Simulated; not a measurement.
# Te_C (0) in a 108-atom cell of SiC (P6_3mc)

Wanted: the geometry of Te_C at charge 0 in SiC (P6_3mc), and the states that it brings. We take a cell of 108 host atoms with 1 C taken out and 1 Te put in.

Main program and level: unnamed code; plane-wave PAW DFT, r2SCAN and PBEsol; relaxation and single points of a defect supercell.

**1. The starting structure**

The cell holds 108 atoms: 54 Si, 53 C and 1 Te. Cell: a = 9.236 Å, b = 9.236 Å, c = 15.108 Å, α = 90.0°, β = 90.0°, γ = 120.0°. It derives from SiC (space group P6_3mc). Nearest the centre at fractional (0.667, 0.667, 0.374): Te104 at 0.00 Å, Si62 at 1.88 Å, Si98 at 1.88 Å, Si50 at 1.88 Å, Si101 at 1.89 Å, C70 at 3.08 Å, C106 at 3.08 Å, C58 at 3.08 Å.

Screening for the image-charge correction: ε∞ = (7.09, 7.09, 7.35), ε0 = (10.43, 10.43, 10.95), computed on the host (DFPT, PBEsol, on the r2SCAN cell), and a cell off the functional's own equilibrium shifts the ionic part.

The cell's shortest repeat is 9.2 Å.

The run is spin-polarised, with the moment locked to 2 μB.

**2. Relaxation, r2SCAN**

Each atom starts 0.05 Å or so off its site in a random direction: a symmetric start keeps its symmetry, and would miss off-centre moves and Jahn–Teller distortions. Forces are taken at one point at (¼, ¼, ¼). The moment is locked at 2 μB to get this spin state; other moments, where tried, are runs of their own.

File q0_M2.relax/input.yaml:

```yaml
crystal:
  lattice:
    - [9.23599493, 0.0, 0.0]
    - [-4.61799746, 7.99860624, 0.0]
    - [0.0, 0.0, 15.1078644]
  atoms:
    - { symbol: Si, position: [0.11111111, 0.22222222, 0.8329854] }
    - { symbol: Si, position: [0.22222222, 0.11111111, 0.3329854] }
[... 2 atom lines left out ...]
    - { symbol: Si, position: [0.0, 0.0, 0.49972248] }
[... 2 atom lines left out ...]
    - { symbol: C, position: [0.0, 0.0, 0.37436694] }
[... 5 atom lines left out ...]
    - { symbol: Si, position: [0.22222222, 0.44444444, 0.3329854] }
[... 7 atom lines left out ...]
    - { symbol: C, position: [0.22222222, 0.44444444, 0.20799668] }
    - { symbol: C, position: [0.22222222, 0.44444444, 0.54152848] }
[... 2 atom lines left out ...]
    - { symbol: Si, position: [0.22222222, 0.77777778, 0.3329854] }
[... 1 atom line left out ...]
    - { symbol: Si, position: [0.11111111, 0.88888889, 0.16650102] }
    - { symbol: Si, position: [0.0, 0.66666667, 0.49972248] }
[... 2 atom lines left out ...]
    - { symbol: C, position: [0.0, 0.66666667, 0.37436694] }
[... 1 atom line left out ...]
    - { symbol: C, position: [0.22222222, 0.77777778, 0.20799668] }
[... 3 atom lines left out ...]
    - { symbol: Si, position: [0.55555556, 0.11111111, 0.3329854] }
[... 1 atom line left out ...]
    - { symbol: Si, position: [0.44444444, 0.22222222, 0.16650102] }
[... 9 atom lines left out ...]
    - { symbol: Si, position: [0.55555556, 0.44444444, 0.3329854] }
    - { symbol: Si, position: [0.55555556, 0.44444444, 0.66650102] }
    - { symbol: Si, position: [0.44444444, 0.55555556, 0.16650102] }
    - { symbol: Si, position: [0.33333333, 0.33333333, 0.49972248] }
[... 2 atom lines left out ...]
    - { symbol: C, position: [0.33333333, 0.33333333, 0.37436694] }
[... 1 atom line left out ...]
    - { symbol: C, position: [0.55555556, 0.44444444, 0.20799668] }
    - { symbol: C, position: [0.55555556, 0.44444444, 0.54152848] }
[... 2 atom lines left out ...]
    - { symbol: Si, position: [0.55555556, 0.77777778, 0.3329854] }
    - { symbol: Si, position: [0.55555556, 0.77777778, 0.66650102] }
    - { symbol: Si, position: [0.44444444, 0.88888889, 0.16650102] }
    - { symbol: Si, position: [0.33333333, 0.66666667, 0.49972248] }
[... 2 atom lines left out ...]
    - { symbol: C, position: [0.33333333, 0.66666667, 0.37436694] }
[... 1 atom line left out ...]
    - { symbol: C, position: [0.55555556, 0.77777778, 0.20799668] }
    - { symbol: C, position: [0.55555556, 0.77777778, 0.54152848] }
[... 2 atom lines left out ...]
    - { symbol: Si, position: [0.88888889, 0.11111111, 0.3329854] }
[... 2 atom lines left out ...]
    - { symbol: Si, position: [0.66666667, 0.0, 0.49972248] }
[... 2 atom lines left out ...]
    - { symbol: C, position: [0.66666667, 0.0, 0.37436694] }
[... 1 atom line left out ...]
    - { symbol: C, position: [0.88888889, 0.11111111, 0.20799668] }
    - { symbol: C, position: [0.88888889, 0.11111111, 0.54152848] }
[... 2 atom lines left out ...]
    - { symbol: Si, position: [0.88888889, 0.44444444, 0.3329854] }
[... 1 atom line left out ...]
    - { symbol: Si, position: [0.77777778, 0.55555556, 0.16650102] }
    - { symbol: Si, position: [0.66666667, 0.33333333, 0.49972248] }
[... 2 atom lines left out ...]
    - { symbol: C, position: [0.66666667, 0.33333333, 0.37436694] }
[... 1 atom line left out ...]
    - { symbol: C, position: [0.88888889, 0.44444444, 0.20799668] }
    - { symbol: C, position: [0.88888889, 0.44444444, 0.54152848] }
[... 2 atom lines left out ...]
    - { symbol: Si, position: [0.88888889, 0.77777778, 0.3329854] }
    - { symbol: Si, position: [0.88888889, 0.77777778, 0.66650102] }
    - { symbol: Si, position: [0.77777778, 0.88888889, 0.16650102] }
    - { symbol: Si, position: [0.66666667, 0.66666667, 0.49972248] }
[... 2 atom lines left out ...]
    - { symbol: Te, position: [0.66666667, 0.66666667, 0.37436694] }
[... 1 atom line left out ...]
    - { symbol: C, position: [0.88888889, 0.77777778, 0.20799668] }
    - { symbol: C, position: [0.88888889, 0.77777778, 0.54152848] }
    - { symbol: C, position: [0.77777778, 0.88888889, 0.04152848] }
  host:
    repeats: [3, 3, 1]
    atoms:
      - { symbol: Si, position: [0.33333333, 0.66666667, 0.8329854] }
      - { symbol: Si, position: [0.66666667, 0.33333333, 0.3329854] }
      # ... 10 more atoms of the perfect host
basis:
  ecutwfc: 500
  xc_grid: 2
hamiltonian:
  xc: r2scan
  pseudopotentials: { kind: paw, paw: { folder: soft_1 } }
kpoints:
  mp_grid: { grid: [1, 1, 1], shift: [0.25, 0.25, 0.25] }
magnetization:
  spin_polarized: true
  initial_magnetization: 2
  spin_locking: { lock_magnetization: hard }
scf:
  occupations: { method: fixed }
  max_iter: 80
output:
  forces: true
  charged_corrections:
    epsilon: [7.09, 7.09, 7.35]
    static_epsilon: [10.43, 10.43, 10.95]
    defect_position: [0.666667, 0.666667, 0.374367]
relax:
  f_tol: 0.02
  max_steps: 80
  random_displacement: { amplitude: 0.05, seed: 3872 }
checkpoint:
  write: "../q0_M2.relax.run"
  compress: false
  write_wavefunctions: true
  write_every: 100000
```

Started as:

```bash
$ dft run input.yaml --threads 4 --pin off --max-ram 15073MiB --backend cpu --events-out ev --progress --plain --runs-dir out
```

Numbers of over 12 decimals in the logs are rounded to 6 here.

The log of the run:

```text
[... repeated set-up lines and file paths are left out, and long positions are rounded to six places ...]
Warning: This run holds its total moment fixed (magnetization.spin_locking.lock_magnetization: hard) and mixes its density by anderson or broyden (scf.mixing.algorithm, typed or taken by auto). [...]
Engine: dft, aarch64-unknown-linux-gnu
Pseudopotentials: kind: paw
Pseudopotential: Si, paw, valence charge 4, recommended cutoff 500 eV (meta_gga), soft_1/Si.paw
Pseudopotential: C, paw, valence charge 4, recommended cutoff 500 eV (meta_gga), soft_1/C.paw
Pseudopotential: Te, paw, valence charge 16, recommended cutoff 500 eV (meta_gga), soft_1/Te.paw
Functional definition: r2SCAN
  parameter k0 = 0.174
  parameter k1 = 0.065
  parameter a1 = 4.9479
  exchange = r2scan_x(k0 = k0, k1 = k1, a1 = a1)
  correlation = r2scan_c
Crystal: 108 atoms, lattice volume = 1116.095 Å³
Basis set: ecut = 500 eV, 28399 PW (Γ), exchange–correlation on 144×144×240 points (8 copies of the dense FFT grid, shifted against one another)
Bands: 331, of which v1, the nominal top of the filled ones, is band 222 counted from 1 (221 counted from 0)
Symmetry: 1 space group operations
k-points: 1
Non-local potential: Si, projectors of the file, l = 0: 2, l = 1: 2, l = 2: 1
Non-local potential: C, projectors of the file, l = 0: 2, l = 1: 2, l = 2: 1
Non-local potential: Te, projectors of the file, l = 0: 2, l = 1: 2, l = 2: 2, l = 3: 1
PAW form: soft (Blöchl's): semilocal exchange-correlation on the pseudo side does not see the compensation charge
PAW frozen core: Si, regenerated for the run's functional (the file was generated under x = pbe(κ = 0.804, μ = 0.219515), c = pbe(β = 0.066725))
PAW frozen core: C, regenerated for the run's functional (the file was generated under x = pbe(κ = 0.804, μ = 0.219515), c = pbe(β = 0.066725))
PAW frozen core: Te, regenerated for the run's functional (the file was generated under x = pbe(κ = 0.804, μ = 0.219515), c = pbe(β = 0.066725))
PAW one-centre angular grid: Si, 302 points (default); XC on 160 Gauss nodes
PAW one-centre angular grid: C, 302 points (default); XC on 219 of its mesh's 2255 points in the sphere
PAW one-centre angular grid: Te, 590 points (default); XC on 160 Gauss nodes
Initial density: superposition of atomic densities (chi_scale 0.1, normalization cell)
Starting moments: Σ|m| = 2 μB on 108 of 108 sites
Initial wavefunctions: pseudopotential atomic-orbital guess
Functional: x = r2scan, c = r2scan; τ floored in thin density (d = 2e-4 eV/Å³)
SCF iter   1: F=—  HF=-54924.457500 eV  |F-HF|=—  |Δ(HF+E_count)|=         —  Δρ=7.21e-2 (↑7.10e-2 ↓7.21e-2)  dr2=2.89e2  dr2_τ=7.41e0  dr2_m=1.01e-2  M=2.000 μB ∫|m|=2.000 μB  β_m=1.20  ethr=3.10e-3  ⟨swp⟩=5.0  Hψ=2256  notcnv=0  defer=208
preconditioner: auto → Resta (q_TF=auto, 2.340 Å⁻¹)  ε∞=3.8  [insulator: Δε(μ)=0.205 eV  Ē_g=13.761 eV  n_scr=244 (ndim 8)  ℏωp=23.2 eV  f_vac=0.000  ε∞_Penn≈3.8]
spin=Collinear: Resta preconditioning applied to the charge; magnetization (m = ρ↑ − ρ↓) channel mixes plain (no charge-response kernel on spin).
SCF iter   2: F=—  HF=-54868.291663 eV  |F-HF|=—  |Δ(HF+E_count)|=    5.62e1  Δρ=4.16e-2 (↑4.16e-2 ↓4.16e-2)  dr2=9.30e1  dr2_τ=3.90e-1  dr2_m=4.22e-3  M=2.000 μB ∫|m|=2.076 μB  β_m=1.20  ethr=3.10e-3  ⟨swp⟩=3.0  Hψ=1128  notcnv=0  defer=211  κ⁻¹=1.0e0(r=1)
SCF iter   3: F=—  HF=-54851.061431 eV  |F-HF|=—  |Δ(HF+E_count)|=    1.72e1  Δρ=1.59e-2 (↑1.59e-2 ↓1.58e-2)  dr2=8.24e0  dr2_τ=3.46e-2  dr2_m=2.10e-3  M=2.000 μB ∫|m|=2.158 μB  β_m=1.20  ethr=3.10e-3  ⟨swp⟩=3.5  Hψ=1131  notcnv=0  defer=213  κ⁻¹=6.0e-2(r=2)
SCF iter   4: F=—  HF=-54851.733403 eV  |F-HF|=—  |Δ(HF+E_count)|=   6.72e-1  Δρ=1.05e-2 (↑1.05e-2 ↓1.05e-2)  dr2=2.99e0  dr2_τ=1.47e-2  dr2_m=3.18e-4  M=2.000 μB ∫|m|=2.146 μB  β_m=1.20  ethr=1.86e-3  ⟨swp⟩=3.5  Hψ=991  notcnv=0  defer=212  κ⁻¹=5.0e-3(r=3)
SCF iter   5: F=—  HF=-54852.228618 eV  |F-HF|=—  |Δ(HF+E_count)|=   4.95e-1  Δρ=2.12e-3 (↑2.12e-3 ↓2.03e-3)  dr2=3.03e-1  dr2_τ=1.06e-3  dr2_m=1.66e-3  M=2.000 μB ∫|m|=2.129 μB  β_m=1.20  ethr=6.73e-4  ⟨swp⟩=4.5  Hψ=909  notcnv=0  defer=214  κ⁻¹=1.6e-4(r=4)
SCF iter   6: F=—  HF=-54852.214623 eV  |F-HF|=—  |Δ(HF+E_count)|=   1.40e-2  Δρ=1.30e-3 (↑1.30e-3 ↓1.29e-3)  dr2=5.39e-2  dr2_τ=5.31e-4  dr2_m=9.66e-4  M=2.000 μB ∫|m|=2.130 μB  β_m=1.20  ethr=6.82e-5  ⟨swp⟩=4.0  Hψ=1125  notcnv=0  defer=214  κ⁻¹=1.2e-4(r=5)
SCF iter   7: F=—  HF=-54852.232583 eV  |F-HF|=—  |Δ(HF+E_count)|=   1.80e-2  Δρ=5.10e-4 (↑5.10e-4 ↓5.09e-4)  dr2=7.63e-3  dr2_τ=6.25e-5  dr2_m=1.29e-4  M=2.000 μB ∫|m|=2.126 μB  β_m=1.20  ethr=1.21e-5  ⟨swp⟩=4.0  Hψ=902  notcnv=0  defer=214  κ⁻¹=2.7e-5(r=6)
SCF iter   8: F=—  HF=-54852.233666 eV  |F-HF|=—  |Δ(HF+E_count)|=   1.08e-3  Δρ=3.25e-4 (↑3.23e-4 ↓3.25e-4)  dr2=2.63e-3  dr2_τ=1.65e-5  dr2_m=2.37e-5  M=2.000 μB ∫|m|=2.126 μB  β_m=1.20  ethr=1.72e-6  ⟨swp⟩=3.0  Hψ=1106  notcnv=0  defer=214  κ⁻¹=8.4e-6(r=7)
SCF iter   9: F=—  HF=-54852.234714 eV  |F-HF|=—  |Δ(HF+E_count)|=   1.05e-3  Δρ=1.03e-4 (↑9.89e-5 ↓1.03e-4)  dr2=4.68e-4  dr2_τ=3.21e-6  dr2_m=5.49e-6  M=2.000 μB ∫|m|=2.127 μB  β_m=1.20  ethr=5.91e-7  ⟨swp⟩=2.0  Hψ=892  notcnv=0  defer=214  κ⁻¹=1.5e-6(r=8)
SCF iter  10: F=—  HF=-54852.234832 eV  |F-HF|=—  |Δ(HF+E_count)|=   1.19e-4  Δρ=4.63e-5 (↑4.63e-5 ↓4.37e-5)  dr2=1.30e-4  dr2_τ=4.11e-7  dr2_m=1.80e-6  M=2.000 μB ∫|m|=2.126 μB  β_m=1.20  ethr=1.05e-7  ⟨swp⟩=2.5  Hψ=890  notcnv=0  defer=214  κ⁻¹=8.4e-7(r=8)
SCF iter  11: F=—  HF=-54852.234849 eV  |F-HF|=—  |Δ(HF+E_count)|=   1.69e-5  Δρ=1.60e-5 (↑1.60e-5 ↓1.46e-5)  dr2=1.36e-5  dr2_τ=7.05e-8  dr2_m=2.49e-7  M=2.000 μB ∫|m|=2.126 μB  β_m=1.20  ethr=2.94e-8  ⟨swp⟩=2.5  Hψ=894  notcnv=0  defer=214  κ⁻¹=2.4e-6(r=8)
SCF iter  12: F=-54852.234846 eV  HF=-54852.234849 eV  |F-HF|=2.35e-6  |Δ(HF+E_count)|=   6.33e-7  Δρ=1.09e-5 (↑1.09e-5 ↓1.08e-5)  dr2=3.97e-6  dr2_τ=2.11e-8  dr2_m=1.10e-8  M=2.000 μB ∫|m|=2.126 μB  ethr=2.25e-9  ⟨swp⟩=4.5  Hψ=1915  notcnv=0
SCF 1 converged in 12 iterations: F = -54852.234846 eV  dr2 = 3.97e-6
  greatest PAW one-centre occupation: 0.999 electrons in one spin orbital (limit 2), on the Te atom at site 103 (counted from 0), in its partial waves of l = 2
relax step   1: F+E_penalty+E_count = -54852.23484617 eV  Δ(F+E_penalty+E_count) = +0.000e0 eV  max|allowed force component| = 1.960e1 eV/Å  Δτ_max = 0.0000 Å  (12 SCF iters, dr2 threshold 1.00e-5 eV, accepted)
[... the SCF cycles and remarks between the steps are left out from here to the last step ...]
[...]
relax step   6: F+E_penalty+E_count = -54870.43998032 eV  Δ(F+E_penalty+E_count) = -1.348e-1 eV  max|allowed force component| = 3.011e-1 eV/Å  Δτ_max = 0.0641 Å  (7 SCF iters, dr2 threshold 1.00e-4 eV, accepted)
relax step   7: F+E_penalty+E_count = -54870.45282990 eV  Δ(F+E_penalty+E_count) = -1.285e-2 eV  max|allowed force component| = 2.545e-1 eV/Å  Δτ_max = 0.0248 Å  (8 SCF iters, dr2 threshold 9.51e-6 eV, accepted)
relax step   8: F+E_penalty+E_count = -54870.46545965 eV  Δ(F+E_penalty+E_count) = -1.263e-2 eV  max|allowed force component| = 2.525e-1 eV/Å  Δτ_max = 0.0562 Å  (8 SCF iters, dr2 threshold 6.80e-6 eV, accepted)
relax step   9: F+E_penalty+E_count = -54870.47207177 eV  Δ(F+E_penalty+E_count) = -6.612e-3 eV  max|allowed force component| = 8.394e-2 eV/Å  Δτ_max = 0.0124 Å  (6 SCF iters, dr2 threshold 4.55e-5 eV, accepted)
relax step  10: F+E_penalty+E_count = -54870.47361127 eV  Δ(F+E_penalty+E_count) = -1.540e-3 eV  max|allowed force component| = 1.360e-2 eV/Å  Δτ_max = 0.0103 Å  (7 SCF iters, dr2 threshold 7.79e-7 eV, accepted)
iter 1 solved again at ethr=6.72e-11 eV; its pass at ethr=3.10e-3 eV (dr2=2.99e-7 eV) is discarded
SCF iter   1: F=—  HF=-54870.473611 eV  |F-HF|=—  |Δ(HF+E_count)|=         —  Δρ=2.81e-6 (↑2.81e-6 ↓2.73e-6)  dr2=2.99e-7  dr2_τ=9.46e-10  dr2_m=3.16e-9  M=2.000 μB ∫|m|=2.153 μB  β_m=1.20  ethr=6.72e-11  ⟨swp⟩=1.0  Hψ=1490  notcnv=0  defer=213
SCF iter   2: F=—  HF=-54870.473611 eV  |F-HF|=—  |Δ(HF+E_count)|=   4.07e-8  Δρ=2.03e-6 (↑2.03e-6 ↓2.02e-6)  dr2=1.59e-7  dr2_τ=5.37e-10  dr2_m=2.25e-10  M=2.000 μB ∫|m|=2.153 μB  β_m=1.20  ethr=6.72e-11  ⟨swp⟩=2.0  Hψ=458  notcnv=0  defer=213  κ⁻¹=1.0e0(r=1)
SCF iter   3: F=—  HF=-54870.473611 eV  |F-HF|=—  |Δ(HF+E_count)|=   5.18e-8  Δρ=6.57e-7 (↑6.38e-7 ↓6.57e-7)  dr2=1.64e-8  dr2_τ=1.37e-10  dr2_m=5.13e-10  M=2.000 μB ∫|m|=2.153 μB  β_m=1.20  ethr=2.25e-11  ⟨swp⟩=4.0  Hψ=1728  notcnv=0  κ⁻¹=2.4e-2(r=2)
SCF iter   4: F=-54870.473611 eV  HF=-54870.473611 eV  |F-HF|=6.48e-10  |Δ(HF+E_count)|=   8.20e-9  Δρ=3.56e-7 (↑3.56e-7 ↓3.56e-7)  dr2=6.82e-9  dr2_τ=2.00e-11  dr2_m=5.66e-11  M=2.000 μB ∫|m|=2.153 μB  ethr=3.70e-12  ⟨swp⟩=3.0  Hψ=1117  notcnv=0
SCF 11 converged in 4 iterations: F = -54870.473611 eV  dr2 = 6.82e-9
relax step  11: F+E_penalty+E_count = -54870.47361135 eV  Δ(F+E_penalty+E_count) = -7.729e-8 eV  max|allowed force component| = 1.363e-2 eV/Å  Δτ_max = 0.0000 Å  (4 SCF iters, accepted)
NSCF: frozen V_eff on 1 k-points
the band table was solved once a step of the walk had ended and its energy, with any forces and stress, was formed, with the checks that follow a solve (3465 applications of the Hamiltonian). They found nothing against the state; [...]
iter 1 solved again at ethr=1.54e-12 eV; its pass at ethr=3.10e-3 eV (dr2=6.82e-9 eV) is discarded
SCF iter   1: F=—  HF=-54870.473611 eV  |F-HF|=—  |Δ(HF+E_count)|=         —  Δρ=3.57e-7 (↑3.57e-7 ↓3.57e-7)  dr2=6.85e-9  dr2_τ=2.00e-11  dr2_m=5.66e-11  M=2.000 μB ∫|m|=2.153 μB  β_m=1.20  ethr=1.54e-12  ⟨swp⟩=3.0  Hψ=2277  notcnv=0
SCF iter   2: F=-54870.473611 eV  HF=-54870.473611 eV  |F-HF|=1.16e-9  |Δ(HF+E_count)|=  8.59e-10  Δρ=2.70e-7 (↑2.70e-7 ↓2.70e-7)  dr2=3.58e-9  dr2_τ=1.06e-11  dr2_m=2.93e-12  M=2.000 μB ∫|m|=2.153 μB  ethr=1.54e-12  ⟨swp⟩=2.0  Hψ=1104  notcnv=0
SCF 12 converged in 2 iterations: F = -54870.473611 eV  dr2 = 3.58e-9
NSCF: frozen V_eff on 1 k-points
the band table was solved once a step of the walk had ended and its energy, with any forces and stress, was formed, with the checks that follow a solve (2125 applications of the Hamiltonian). They found nothing against the state; [...]
SCF converged after 2 iterations
Stability not checked: this state was not tested for a lower state beside it, because the mixer in use, unlike msr1, does not test its closes by its own steps (another_mixer; see scf.mixing.algorithm and scf.lower_state_search)
Magnetization: 2.0000 μB (223.0000 up, 221.0000 down)
Absolute magnetization: 2.1579 μB (∫|ρ↑−ρ↓|, with the PAW one-centre terms)
Spin contamination: 0.0102 ħ² per cell (⟨S²⟩ above its minimum at these occupations)
Per-site moments (μB) at R_I (Å): [(0.000285011, 0.774236), (0.0084127, 0.768882), (0.000982084, 0.774875), [... 105 left out ...]
Free energy (F): -54870.473611 eV
Harris-Foulkes:  -54870.473611 eV  (|F-HF|=1.16e-9)
Internal energy: -54870.473611 eV  (E = F + TS)
E sigma→0 (E₀):  -54870.473611 eV
Fermi energy:    12.007039 (↑ 12.007039, ↓ 9.605701) eV
--- Per-component energies (eV) ---
  E_band       = 1214.242355
  E_kinetic    = 7336.761084
  E_local      = -6874.221806  (includes V_loc(G=0)·N_el)
  E_nonlocal   = 2432.683047
  E_hartree    = 2680.710926
  E_xc         = -5558.648219
  E_vxc        = -6427.371694  (∫ρ·V_xc dr)
  E_paw        = -38075.002839  (= ΣΔE_a)
  E_vpaw       = -915.356391  (= ΣTr[D̂ρ^β])
  E_aug_tail   = 0.000819  (compensation charges beyond the density's cutoff)
  E_vtau       = 300.325407  (kinetic-family band-sum trace: ∫τ·v_τ [+ j·A + Jᵃ·Aᵃ] dr)
  E_ewald      = -16807.601095
  E_core_change = -5.155530  (= ΣΔE_core)
  E_smearing   = -0.000000  (= −TS)
  E_closure    = 0.000000  (closes the sum)
  Σ components = -54870.473611   (vs F -54870.473611, Δ=0.00e0)
--- Forces (eV/Å), atoms counted from 1 ---
  atom   1  Si     0.00023457     0.00011754    -0.00093783
  atom   2  Si     0.00095009    -0.00699228     0.00064679
  [... 47 atoms left out ...]
  atom  50  Si    -0.00092726     0.00461958    -0.00125884
  [... 7 atoms left out ...]
  atom  58  C      0.00305238    -0.00012895     0.00599629
  [... 3 atoms left out ...]
  atom  62  Si     0.00021373     0.00626568    -0.00181894
  [... 5 atoms left out ...]
  atom  68  C     -0.00465177     0.00189212    -0.00398463
  [... 1 atom left out ...]
  atom  70  C     -0.00362239     0.00035559     0.00160720
  [... 9 atoms left out ...]
  atom  80  C     -0.00265156    -0.00057651    -0.00057650
  [... 17 atoms left out ...]
  atom  98  Si     0.01323155     0.01337095    -0.00582465
  [... 2 atoms left out ...]
  atom 101  Si     0.00344417     0.00325267     0.00730201
  [... 2 atoms left out ...]
  atom 104  Te    -0.00941596    -0.01153681    -0.00306597
  [... 1 atom left out ...]
  atom 106  C      0.00164881     0.00090810    -0.00265375
  [... 2 atoms left out ...]
  max |Σ_I F_I| component: 1.88e-2 eV/Å
--- Band table (eV) ---
  k-point 0 ↑: bands = ["-27.4731", "-27.4543", "-27.4193", "-27.4013", [... 323 left out ...] "18.3898", "18.4193", "18.4387", "18.4733"]
  k-point 0 ↓: bands = ["-27.4643", "-27.4461", "-27.4080", "-27.3918", [... 323 left out ...] "18.4152", "18.4436", "18.4690", "18.5047"]
--- Relaxed structure (11 steps of the walk, 11 accepted, 0 SCFs on fresh bases) ---
  F+E_penalty+E_count = -54870.47361135 eV   max|allowed force component| = 1.363e-2 eV/Å
  atoms:
    - { symbol: Si, position: [0.111625, 0.221720, 0.833435] }
    - { symbol: Si, position: [0.224932, 0.112311, 0.331531] }
    [... 47 atoms left out ...]
    - { symbol: Si, position: [0.521273, 0.378067, 0.319385] }
    [... 7 atoms left out ...]
    - { symbol: C, position: [0.553587, 0.441564, 0.201399] }
    [... 3 atoms left out ...]
    - { symbol: Si, position: [0.521640, 0.811251, 0.319307] }
    [... 5 atoms left out ...]
    - { symbol: C, position: [0.323717, 0.663686, 0.376721] }
    [... 1 atom left out ...]
    - { symbol: C, position: [0.553818, 0.779172, 0.201467] }
    [... 9 atoms left out ...]
    - { symbol: C, position: [0.668082, 0.007644, 0.376364] }
    [... 17 atoms left out ...]
    - { symbol: Si, position: [0.933915, 0.801868, 0.323571] }
    [... 2 atoms left out ...]
    - { symbol: Si, position: [0.665908, 0.666895, 0.526234] }
    [... 2 atoms left out ...]
    - { symbol: Te, position: [0.655106, 0.661165, 0.370938] }
    [... 1 atom left out ...]
    - { symbol: C, position: [0.893596, 0.780450, 0.203470] }
    [... 2 atoms left out ...]
```

Run time: 13 min. Hardware: 4 threads of Arm Neoverse V1, shared host; peak memory 5.4 GiB.

(Part 1 of 3 ends here.)

[Logs are printed without paths, hosts, clocks, repeated set-up lines and the standing remarks that a program may print on its own settings, such as how far it seeks lower states.]

[Hosts, paths, dates, database ids (printed as entryN), source tags and the programs' standing remarks are cut or masked in the printed files.]

[A defect's name tells the site on which it was built; relaxed atoms can leave that site.]

[For some hosts the program warned that the k-mesh of the response run may be too coarse for force constants and the static dielectric constant; such warnings are not shown here.]
